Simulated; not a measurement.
# H_i (6-fold void) in KSbO3 (R-3), charge −1, part 2 of 2

Wanted: the geometry of H_i (6-fold void) at charge −1 in KSbO3 (R-3), and the states that it brings. We take a cell of 40 host atoms with 1 H put in.

Plane-wave PAW DFT, LDA; relaxation and single points of a defect supercell at fixed charge in a uniform background.

So far: The structure; Geometry, LDA.

### 3. Single point

Level of this step: plane-wave PAW DFT, LDA; single point of a charged defect supercell on the structure relaxed with LDA; PAW set soft_1.

This run also reports how far each state near the gap is spread.

Input file qm1.point/input.yaml:

```yaml
crystal:
  checkpoint: "../qm1.relax.run"
  host: checkpoint
total_charge: -1
basis:
  ecutwfc: 420
  xc_grid: 2
hamiltonian:
  xc: lda
  pseudopotentials: { kind: paw, paw: { folder: soft_1 }, xc_functional: pbe }
kpoints:
  mp_grid: { grid: [1, 1, 1], shift: [0.25, 0.25, 0.25] }
scf:
  occupations: { method: fixed }
  max_iter: 60
output:
  forces: true
  eigenvalues: true
  charged_corrections:
    epsilon: [3.48, 3.48, 2.84]
    static_epsilon: [8.11, 8.11, 5.57]
    defect_position: [1.0, 0.0, 0.0]
  eigenstates: { localisation: true }
  populations: true
  band_densities: [{ bands: [v1, v1] }, { bands: [c1, c1] }]
  write_density: true
  write_potential: true
  volumetric_format: npy
  elf: true
checkpoint:
  write: "../qm1.point.run"
  compress: false
  write_wavefunctions: false
  write_every: 100000
```

Launch:

```
$ dft run input.yaml --threads 4 --pin off --max-ram 15073MiB --backend cpu --events-out ev --progress --plain --runs-dir out
```

Numbers of over 12 decimals in the logs are rounded to 6 here.

The program printed:

```text
[...]
crystal.checkpoint: the structure is that of <dir>, a `relax` run, at its step 8: its result, under lda at a charge of -1 e; 41 atoms read, 0 with a starting moment; no density is read with it (checkpoint.read); crystal.structure_sha256 for this input is
[...]
Crystal: 41 atoms, lattice volume = 590.625 Å³
Basis set: ecut = 420 eV, 11471 PW (Γ), exchange–correlation on 144×144×90 points (8 copies of the dense FFT grid, shifted against one another)
Bands: 210, of which v1, the nominal top of the filled ones, is band 169 counted from 1 (168 counted from 0)
Symmetry: 1 space group operations
[...]
k-points: 1
[...]
SCF iter   1: F=—  HF=-76014.323901 eV  |F-HF|=—  |Δ(HF+E_count)|=         —  Δρ=6.48e-2  dr2=5.52e1  ethr=3.10e-3  ⟨swp⟩=4.0  Hψ=758  notcnv=0  defer=39
[...]
SCF iter  13: F=-75994.417367 eV  HF=-75994.417367 eV  |F-HF|=1.32e-8  |Δ(HF+E_count)|=   3.28e-8  Δρ=2.65e-6  dr2=3.68e-8  ethr=2.96e-11  ⟨swp⟩=20.0  Hψ=1984  notcnv=0
SCF 1 converged in 13 iterations: F = -75994.417367 eV  dr2 = 3.68e-8
[...]
SCF converged after 13 iterations
Free energy (F): -75994.417367 eV
[...]
Internal energy: -75994.417367 eV  (E = F + TS)
E sigma→0 (E₀):  -75994.417367 eV
Fermi energy:    8.205535 eV
[...]
--- Forces (eV/Å), atoms counted from 1 ---
  atom   1  K     -0.00215803     0.00170514     0.00005584
  atom   2  K     -0.00028855    -0.00116044     0.00302673
  [... 1 atom left out ...]
  atom   4  Sb    -0.00185146     0.00125335     0.00035778
  [... 3 atoms left out ...]
  atom   8  O      0.00039128     0.00126829    -0.00134276
  [... 6 atoms left out ...]
  atom  15  O     -0.00156811    -0.00335842    -0.00302744
  [... 4 atoms left out ...]
  atom  20  O      0.00038002     0.00061490     0.00201469
  [... 5 atoms left out ...]
  atom  26  O      0.00240082     0.00147518     0.00185355
  [... 2 atoms left out ...]
  atom  29  O     -0.00037074     0.00058312    -0.00050623
  [... 2 atoms left out ...]
  atom  32  K      0.00226614    -0.00031386    -0.00040082
  atom  33  Sb     0.00028055    -0.00196502    -0.00099776
  [... 3 atoms left out ...]
  atom  37  O      0.00052174    -0.00092378     0.00116733
  [... 3 atoms left out ...]
  atom  41  H      0.00022529     0.00177786    -0.00145559
  max |Σ_I F_I| component: 1.24e-6 eV/Å
[...]
F Makov-Payne    = n/a  (the rows are of the electrons' constant alone; dft place-levels tells what screens the charge)
[...]
--- Band table (eV) ---
[...]
--- Löwdin populations: 41 sites ---
  site symbol       q [e]
     0      K      8.2188
     1      K      8.1918
  [... 1 atom left out ...]
     3     Sb     12.9037
  [... 3 atoms left out ...]
     7      O      6.8801
  [... 6 atoms left out ...]
    14      O      6.8844
  [... 4 atoms left out ...]
    19      O      6.8861
  [... 5 atoms left out ...]
    25      O      6.8845
  [... 2 atoms left out ...]
    28      O      6.8860
  [... 2 atoms left out ...]
    31      K      8.2188
    32     Sb     12.9042
  [... 3 atoms left out ...]
    36      O      6.8800
  [... 3 atoms left out ...]
    40      H      1.2802
  spilling = 0.007101 (of n_electrons = 338.000000)
--- Band densities, each state counted as filled ---
  window                                       electrons  max residual (eV)  cut levels
  bands: [v1, v1]                               2.000000             1.2e-9           0
  bands: [c1, c1]                               2.000000             1.6e-4           0
```

Elapsed: 8.9 s, on 4 threads of Intel Xeon Platinum 8488C (Sapphire Rapids), shared host; peak memory 1 GiB.

Reading the cycles: dr2 is the Hartree energy of the density residual (eV), the measure of convergence; HF is the Harris–Foulkes estimate of the energy, which meets the free energy F at convergence.

From eigenstates.tsv, first k-point; energies on the run's zero. The participation number counts the atoms that a state is spread over, of 41; bands count from 0.

| spin | band | energy (eV) | occupation | participation | largest share on | share |
| --- | --- | --- | --- | --- | --- | --- |
| both | 163 | 5.525 | 2.00 | 19.8 | O37 | 0.09 |
| both | 164 | 5.552 | 2.00 | 14.8 | O36 | 0.14 |
| both | 165 | 5.569 | 2.00 | 13.8 | O20 | 0.13 |
| both | 166 | 5.593 | 2.00 | 12.5 | O28 | 0.14 |
| both | 167 | 5.615 | 2.00 | 14.8 | O20 | 0.13 |
| both | 168 | 8.206 | 2.00 | 3.7 | H41 | 0.51 |
| both | 169 | 9.365 | 0.00 | 20.5 | H41 | 0.17 |
| both | 170 | 10.241 | 0.00 | 32.5 | Sb33 | 0.05 |
| both | 171 | 10.486 | 0.00 | 32.2 | Sb33 | 0.05 |
| both | 172 | 10.521 | 0.00 | 31.9 | Sb23 | 0.05 |
| both | 173 | 11.081 | 0.00 | 21.4 | Sb34 | 0.08 |

Under LDA at one point at (¼, ¼, ¼), the highest filled state is spread over 4 of 41 atoms, and the lowest empty one, 1.16 eV above it, is spread over 20 of 41 atoms.

Löwdin populations of the atoms near the centre, and their excess over far atoms of the same element, which can also hold differences between inequivalent host sites (the log counts sites from 0):

| atom | distance from the centre (Å) | electrons | excess |
| --- | --- | --- | --- |
| H41 | 0.00 | 1.280 | - |
| O37 | 2.51 | 6.880 | -0.017 |
| O8 | 2.51 | 6.880 | -0.016 |
| O15 | 2.52 | 6.884 | -0.012 |
| O26 | 2.52 | 6.885 | -0.012 |
| O29 | 2.58 | 6.886 | -0.011 |
| O20 | 2.59 | 6.886 | -0.011 |
| Sb33 | 2.81 | 12.904 | 0.008 |

Smooth density of the highest filled band in the ab plane at fractional z = 1.000, through the centre, with atoms of K and H within 0.45 Å of it.

Values in units of 1e-1 Å⁻³, 13 rows by 16 columns, each cell a mean:
```
3.9 1.3 0.2 0.0 0.0 0.0 0.0 0.0 0.0 0.0 0.0 0.0 0.0 0.0 0.2 1.5
0.4 0.4 0.2 0.0 0.0 0.0 0.0 0.0 0.0 0.0 0.0 0.0 0.0 0.0 0.0 0.1
0.0 0.1 0.0 0.0 0.0 0.0 0.0 0.0 0.0 0.0 0.0 0.0 0.0 0.0 0.0 0.0
0.0 0.0 0.0 0.0 0.0 0.0 0.0 0.0 0.0 0.0 0.0 0.0 0.0 0.0 0.0 0.0
0.0 0.0 0.0 0.0 0.0 0.0 0.0 0.0 0.0 0.0 0.0 0.0 0.0 0.0 0.0 0.0
0.0 0.0 0.0 0.0 0.0 0.0 0.0 0.0 0.0 0.0 0.0 0.0 0.0 0.0 0.0 0.0
0.0 0.0 0.0 0.0 0.0 0.0 0.0 0.0 0.0 0.0 0.0 0.0 0.0 0.0 0.0 0.0
0.0 0.0 0.0 0.0 0.0 0.0 0.0 0.0 0.0 0.0 0.0 0.0 0.0 0.0 0.0 0.0
0.0 0.0 0.0 0.0 0.0 0.0 0.0 0.0 0.0 0.0 0.0 0.0 0.0 0.0 0.0 0.0
0.0 0.0 0.0 0.0 0.0 0.0 0.0 0.0 0.0 0.0 0.0 0.0 0.0 0.0 0.0 0.0
0.0 0.0 0.0 0.0 0.0 0.0 0.0 0.0 0.0 0.0 0.0 0.0 0.0 0.0 0.1 0.1
0.4 0.1 0.0 0.0 0.0 0.0 0.0 0.0 0.0 0.0 0.0 0.0 0.0 0.1 0.5 0.8
4.4 0.6 0.1 0.0 0.0 0.0 0.0 0.0 0.0 0.0 0.0 0.0 0.0 0.1 0.8 4.2
```
Columns run along a (10.7 Å), rows up along b (10.7 Å). Atoms in or near the plane, at fractional coordinates: K at (0.17, 0.18), K at (0.32, 0.32), K at (0.18, 0.68), K at (0.32, 0.83), K at (0.68, 0.17), K at (0.82, 0.32), K at (0.83, 0.82), H at (0.00, 0.00).

Smooth density of the lowest empty band in the ab plane at fractional z = 1.000, through the centre, with atoms of K and H within 0.45 Å of it.

Ten steps, logarithmic in the rise over the least value, from '_' (0.00 Å⁻³) to '@' (0.34 Å⁻³), each cell a mean:
```
@@%%**==::__________________________________________..--++##
****++==::____________________________________________..--==
--==----..______________________________________________..::
..........______________________________________..__________
______________________..________________________....________
____________________________________________________________
____________________________________________________________
______________________________________....__________________
__________..____________________________..__________________
____________________________________________________________
____________________________________________________________
____________________________________________________________
____________________________________________________________
____________________________________________________________
________________________________________________..__________
__________________....______________________________________
____________________..______________________________________
____________________________________________________________
____________________________________________________________
__________..__________________________..______________....__
..________________________________________________....::::::
==::..____________________________________________..::==++++
##++--..__________________________________________..--++**##
@@##++--..__________________________________________::==##@@
```
Columns run along a (10.7 Å), rows up along b (10.7 Å). Atoms in or near the plane, at fractional coordinates: K at (0.17, 0.18), K at (0.32, 0.32), K at (0.18, 0.68), K at (0.32, 0.83), K at (0.68, 0.17), K at (0.82, 0.32), K at (0.83, 0.82), H at (0.00, 0.00).

ELF in the ab plane at fractional z = 1.000, through the centre, with atoms of K and H within 0.45 Å of it. It is the smooth field of the valence electrons, not physical close to the nuclei.

Values in units of 1e-1, 13 rows by 16 columns, each cell a mean:
```
9.8 8.3 1.0 1.4 4.1 2.6 0.3 0.1 0.0 0.1 0.1 1.2 3.8 2.5 1.6 7.6
3.2 2.9 0.6 2.9 8.4 8.4 5.2 0.4 0.1 0.1 0.1 2.6 8.3 8.4 5.4 1.0
0.4 2.2 2.0 0.9 5.8 8.5 8.3 2.4 0.3 2.1 1.7 0.7 5.6 8.4 8.5 3.1
0.9 7.3 8.4 6.1 1.3 2.9 4.1 1.3 1.0 7.3 8.3 5.7 1.1 3.1 4.8 1.9
0.2 4.3 8.4 8.6 5.0 0.2 0.1 0.1 0.3 4.6 8.5 8.6 4.5 0.2 0.1 0.1
0.1 0.3 2.8 5.5 3.6 0.3 0.1 0.0 0.1 0.3 3.2 5.7 3.2 0.2 0.1 0.0
0.0 0.1 0.1 0.3 0.7 0.2 0.1 0.0 0.0 0.1 0.1 0.3 0.6 0.2 0.1 0.0
0.1 0.1 0.1 2.5 7.3 6.3 1.9 0.1 0.1 0.1 0.1 3.0 7.3 5.9 1.6 0.1
0.1 0.4 0.2 1.8 7.9 8.6 7.5 1.4 0.1 0.3 0.2 2.2 8.1 8.5 7.3 1.2
1.2 6.1 5.8 2.1 2.5 6.8 7.5 2.5 0.7 5.1 5.5 2.2 2.9 7.1 7.6 2.4
1.0 7.4 8.5 8.0 2.4 0.4 1.0 0.4 0.6 6.8 8.6 8.1 2.6 0.5 1.1 0.4
2.8 2.2 7.1 8.4 4.7 0.2 0.1 0.1 0.1 1.9 7.1 8.5 5.2 0.4 3.6 5.8
9.6 4.6 0.7 1.9 1.1 0.1 0.1 0.0 0.0 0.1 0.6 2.2 1.3 0.3 5.9 9.9
```
Columns run along a (10.7 Å), rows up along b (10.7 Å). Atoms in or near the plane, at fractional coordinates: K at (0.17, 0.18), K at (0.32, 0.32), K at (0.18, 0.68), K at (0.32, 0.83), K at (0.68, 0.17), K at (0.82, 0.32), K at (0.83, 0.82), H at (0.00, 0.00).

### 4. A series in cutoff

Input file qm1.s0/input.yaml:

```yaml
crystal:
  checkpoint: "../qm1.relax.run"
  host: checkpoint
total_charge: -1
basis:
  ecutwfc: 250
  xc_grid: 2
hamiltonian:
  xc: lda
  pseudopotentials: { kind: paw, paw: { folder: soft_1 }, xc_functional: pbe }
kpoints:
  mp_grid: { grid: [1, 1, 1], shift: [0.25, 0.25, 0.25] }
scf:
  occupations: { method: fixed }
  max_iter: 60
output:
  forces: true
  eigenvalues: true
  charged_corrections:
    epsilon: [3.48, 3.48, 2.84]
    static_epsilon: [8.11, 8.11, 5.57]
    defect_position: [1.0, 0.0, 0.0]
checkpoint:
  write: "../qm1.s0.run"
  compress: false
  write_wavefunctions: false
  write_every: 100000
```

Single points on the same structure, on Intel Xeon Platinum 8488C (Sapphire Rapids), shared host:

| setting | threads | energy less the last (eV) | largest force (eV/Å) | SCF cycles | time | peak memory (GiB) |
| --- | --- | --- | --- | --- | --- | --- |
| 250 | 4 | 40.6258 | 0.246 | 13 | 4.5 s | 0.63 |
| 300 | 4 | 9.2333 | 0.065 | 13 | 4.6 s | 0.76 |
| 350 | 4 | 1.9452 | 0.027 | 13 | 5.2 s | 0.84 |
| 380 | 4 | 0.6897 | 0.009 | 13 | 6.5 s | 0.93 |
| 460 | 4 | 0.0252 | 0.004 | 13 | 7.7 s | 1.1 |
| 520 | 4 | 0.0000 | 0.004 | 13 | 8 s | 1.2 |

From the caveats of place-levels on the LDA run of this state at one point at (¼, ¼, ¼), each cut to its opening words:

- charge −1: it parts from the run at its places by a charge that spreads by about 1.2 Å along one vector (1 Å or more is wide), by the spins about the atoms, where the [...]
- charge −1: the far atoms show a dipole or second moment of the defect's charge, for which the correction takes or leaves out 0.061 eV: further moments aren't read, and [...]
- charge −1: its displacements don't fall off away from the defect: farther atoms stand 0.035 Å off the host's places

### 5. Summary of results

```json
{
  "charge": "−1",
  "total moment": "none, the run has no spin polarisation",
  "energy gained in the first finished relaxation of this state as set up": "0.97 eV, from the start as set up",
  "largest displacement from the places given at the start": "0.13 Å",
  "neighbours of H41": "O 2.50, O 2.51, O 2.52, O 2.52, O 2.58, O 2.59 Å",
  "highest filled state at the first k-point": "spread over 4 of 41 atoms",
  "lowest empty state at the first k-point": "1.16 eV above it, spread over 20 of 41 atoms"
}
```

At charge −1 the cell relaxes by 0.97 eV from its start (a figure that depends in part on that start) in its first finished relaxation; after the last one (LDA) atoms stand up to 0.13 Å from the places given at the start; at the first k-point the highest filled state is spread over 4 of 41 atoms and the lowest empty one lies 1.16 eV above it. place-levels (LDA) holds charge −1 at 0 μB, and puts (0/−1) at 2.99 eV (no change of the lowest state) above the valence top, with a gap of 3.02 eV. The energy fell by 0.974 eV from the randomly displaced start; against the sites as typed, O29 ends farthest off, by 0.13 Å, once the mean shift is taken out. Against a neutral run at the same places, place-levels reads the difference in charge as wide (1.18 Å where it is widest against the cell, wide from 1.03 Å); the carrier so read can be that of either run. Limits: one k-point off the zone centre stands for the whole zone; the images are only 6.7 Å apart; LDA makes the gap too small and tends to spread out bound carriers; spin–orbit coupling, which can matter with heavy atoms, is left out.

[Logs are printed without paths, hosts, clocks, repeated set-up lines and the standing remarks that a program may print on its own settings, such as how far it seeks lower states.]

[Hosts, paths, dates, database ids (printed as entryN), source tags and the programs' standing remarks are cut or masked in the printed files.]

[A defect's name tells the site on which it was built; relaxed atoms can leave that site.]

[For some hosts the program warned that the k-mesh of the response run may be too coarse for force constants and the static dielectric constant; such warnings are not shown here.]
